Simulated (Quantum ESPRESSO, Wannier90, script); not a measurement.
# FePt: do exchange couplings predict the energies of magnetic orders?, part 2 of 2

Aim: exchange couplings of FePt from a Wannier model, and a test of them on the energies of other orders.

Quantum ESPRESSO, Wannier90 and TB2J; PBE, plane waves, collinear spins.

So far. Step 2 (Self-consistent run): The run ends ferromagnetic, in the typed pattern. Step 7 (Couplings by TB2J, mesh 9×9×7): A run on the coarser mesh 5×5×5 gave 9.19 meV for the first shell, so the couplings aren't converged in the mesh.

## 8. Order with parallel moments +

Level of this step: PBE plane-wave DFT, collinear spins, PseudoDojo norm-conserving scalar-relativistic potentials (Quantum ESPRESSO).

Each order is converged on its own, with no rigid moments, to test what the couplings predict.

Input file order.in:

```
&control
  calculation = 'scf', prefix = 'w', outdir = './tmp', pseudo_dir = './pseudo'
/
&system
  ibrav = 0, nat = 2, ntyp = 2
  ecutwfc = 92
  occupations = 'smearing', smearing = 'mv', degauss = 0.009996
  nspin = 2
  starting_magnetization(1) = 0.262
/
&electrons
  conv_thr = 1e-07, mixing_beta = 0.25, mixing_mode = 'local-TF', electron_maxstep = 100
/
CELL_PARAMETERS angstrom
 2.72350000 0.00000000 0.00000000
 0.00000000 2.72350000 0.00000000
 0.00000000 0.00000000 3.72000000
ATOMIC_SPECIES
 Fe 1.0 Fe.upf
 Pt 1.0 Pt.upf
ATOMIC_POSITIONS crystal
 Fe 0.00000000 0.00000000 0.00000000
 Pt 0.50000000 0.50000000 0.50000000
K_POINTS automatic
 11 11 8 0 0 0
```

On the command line:

```sh
$ OMP_NUM_THREADS=1 mpirun -n 4 pw.x -nk 4 -in order.in > order.out
```

Log:

```text
[excerpt: banner, timings and solver notes left out]
[banner, memory and clock lines left out]
     bravais-lattice index     =            0
     lattice parameter (alat)  =       5.1467  a.u.
     unit-cell volume          =     186.2063 (a.u.)^3
     number of atoms/cell      =            2
     number of atomic types    =            2
     number of electrons       =        34.00
[...]
xc contribution           =     -83.18968912 Ry
     ewald contribution        =    -368.97601571 Ry
     total magnetization       =     3.35 Bohr mag/cell
     absolute magnetization    =     3.54 Bohr mag/cell
     convergence has been achieved in   9 iterations
     XML data file, charge density, pseudopotentials, collected wavefunctions
                                        0.00s GPU  (    1518 calls)
                                        0.00s GPU  (    1518 calls)
[key lines of the parts left out:]
!    total energy              =    -511.90150383 Ry
the Fermi energy is    20.7578 ev
```

Wall time 24 s (4 MPI ranks of Intel Xeon at 2.60GHz (Ice Lake), shared host).

The typed signs were kept, and the largest moment is 3.04 μB.

## 9. Order antiferro q=(1/2,1/2,1/2) +−

The next order is run with the same settings on a mesh of roughly like spacing.

Input file order.in:

```
&control
  calculation = 'scf', prefix = 'w', outdir = './tmp', pseudo_dir = './pseudo'
/
&system
  ibrav = 0, nat = 4, ntyp = 3
  ecutwfc = 92
  occupations = 'smearing', smearing = 'mv', degauss = 0.009996
  nspin = 2
  starting_magnetization(1) = 0.262
  starting_magnetization(2) = -0.262
/
&electrons
  conv_thr = 1e-07, mixing_beta = 0.25, mixing_mode = 'local-TF', electron_maxstep = 100
/
CELL_PARAMETERS angstrom
 5.44700000 0.00000000 0.00000000
 2.72350000 2.72350000 0.00000000
 2.72350000 0.00000000 3.72000000
ATOMIC_SPECIES
 Fe1 1.0 Fe.upf
 Fe2 1.0 Fe.upf
 Pt 1.0 Pt.upf
ATOMIC_POSITIONS crystal
 Fe1 0.00000000 0.00000000 0.00000000
 Fe2 0.50000000 0.00000000 0.00000000
 Pt 0.75000000 0.50000000 0.50000000
 Pt 0.25000000 0.50000000 0.50000000
K_POINTS automatic
 11 11 11 0 0 0
```

Log:

```text
[excerpt: banner, timings and solver notes left out]
[banner, memory and clock lines left out]
     bravais-lattice index     =            0
     lattice parameter (alat)  =      10.2933  a.u.
     unit-cell volume          =     372.4125 (a.u.)^3
     number of atoms/cell      =            4
     number of atomic types    =            3
     number of electrons       =        68.00
[...]
xc contribution           =    -166.31507111 Ry
     ewald contribution        =    -737.95203142 Ry
     total magnetization       =     0.00 Bohr mag/cell
     absolute magnetization    =     6.44 Bohr mag/cell
     convergence has been achieved in  12 iterations
     XML data file, charge density, pseudopotentials, collected wavefunctions
                                        0.00s GPU  (    2443 calls)
                                        0.00s GPU  (    2443 calls)
[key lines of the parts left out:]
!    total energy              =   -1023.79275210 Ry
the Fermi energy is    21.0596 ev
```

The job ended after 4.5 min (4 MPI ranks).

The typed signs were kept, and the largest moment is 3.05 μB.

## 10. Order antiferro q=(0,1/2,0) +−

The next order is run with the same settings on a mesh of roughly like spacing.

This run holds the same structure in another cell (a 5.447 → 2.724 Å, b 3.852 → 5.447 Å, c 4.610 → 3.720 Å, α 65.3 → 90.0°, β 53.8 → 90.0°, γ 45.0 → 90.0°).

Changes to order.in since step 9:

```diff
@@ -15,5 +15,5 @@
 CELL_PARAMETERS angstrom
- 5.44700000 0.00000000 0.00000000
- 2.72350000 2.72350000 0.00000000
- 2.72350000 0.00000000 3.72000000
+ 2.72350000 0.00000000 0.00000000
+ 0.00000000 5.44700000 0.00000000
+ 0.00000000 0.00000000 3.72000000
 ATOMIC_SPECIES
@@ -24,6 +24,6 @@
  Fe1 0.00000000 0.00000000 0.00000000
- Fe2 0.50000000 0.00000000 0.00000000
- Pt 0.75000000 0.50000000 0.50000000
- Pt 0.25000000 0.50000000 0.50000000
+ Fe2 0.00000000 0.50000000 0.00000000
+ Pt 0.50000000 0.25000000 0.50000000
+ Pt 0.50000000 0.75000000 0.50000000
 K_POINTS automatic
- 11 11 11 0 0 0
+ 11 6 8 0 0 0
```

Log:

```text
[excerpt: banner, timings and solver notes left out]
[banner, memory and clock lines left out]
     bravais-lattice index     =            0
     lattice parameter (alat)  =       5.1467  a.u.
     unit-cell volume          =     372.4125 (a.u.)^3
     number of atoms/cell      =            4
     number of atomic types    =            3
     number of electrons       =        68.00
[...]
xc contribution           =    -166.32520979 Ry
     ewald contribution        =    -737.95203142 Ry
     total magnetization       =     0.00 Bohr mag/cell
     absolute magnetization    =     6.43 Bohr mag/cell
     convergence has been achieved in  11 iterations
     XML data file, charge density, pseudopotentials, collected wavefunctions
                                        0.00s GPU  (    2088 calls)
                                        0.00s GPU  (    2088 calls)
[key lines of the parts left out:]
!    total energy              =   -1023.79832211 Ry
the Fermi energy is    20.9592 ev
```

The job ended after 2.7 min (4 MPI ranks).

The typed signs were kept, and the largest moment is 3.02 μB.

## 11. The test

With E = −Σ J e·e over ordered pairs, the couplings give each order's energy by summing J times the product of the signs. Wavevectors q are fractions of the reciprocal vectors of the primitive cell. Both columns are counted from the first order, in meV a magnetic atom.

| order | largest moment (μB) | self-consistent | from the couplings |
| --- | --- | --- | --- |
| ferro + | 3.04 | 0.0 | 0.0 |
| antiferro q=(1/2,1/2,1/2) +− | 3.05 | 69.8 | -14.8 |
| antiferro q=(0,1/2,0) +− | 3.02 | 31.9 | 14.8 |

## 12. What came out

- energy of antiferro q=(1/2,1/2,1/2) +− above the first order: 69.8 meV self-consistent, -14.8 meV from the couplings
- energy of antiferro q=(0,1/2,0) +− above the first order: 31.9 meV self-consistent, 14.8 meV from the couplings

**Reading.** For antiferro q=(1/2,1/2,1/2) +− the couplings predict -14.8 meV and the self-consistent runs give 69.8 meV, the opposite sign. For antiferro q=(0,1/2,0) +− the couplings predict 14.8 meV and the self-consistent runs give 31.9 meV, a ratio of 0.46. Of the orders run, ferro + lies lowest, which the couplings don't find. The couplings rank the two other orders the wrong way round. The couplings aren't converged in the mesh, so the ratios are rough. The couplings reach to 7.9 Å, describe small rotations about one state, and rest on the on-site splitting alone; TB2J also has known faults with misplaced Wannier centres. Other orders than these were not tried.

[Logs and program files are shortened in this print: banners, set-up blocks, solver, clock and traceback lines can be left out without a mark of their own.]

[Logs are printed without paths, hosts, clocks, repeated set-up lines and the standing remarks that a program may print on its own settings, such as how far it seeks lower states.]

[Hosts, paths, dates, database ids (printed as entryN), source tags and the programs' standing remarks are cut or masked in the printed files.]

[Where a cell is said to come from a database of computed structures, the database is the Materials Project.]

[Lattice constants of own cells that a recipe calls measured were typed without a cited source.]

[This study's Quantum ESPRESSO runs used version 7.5.]
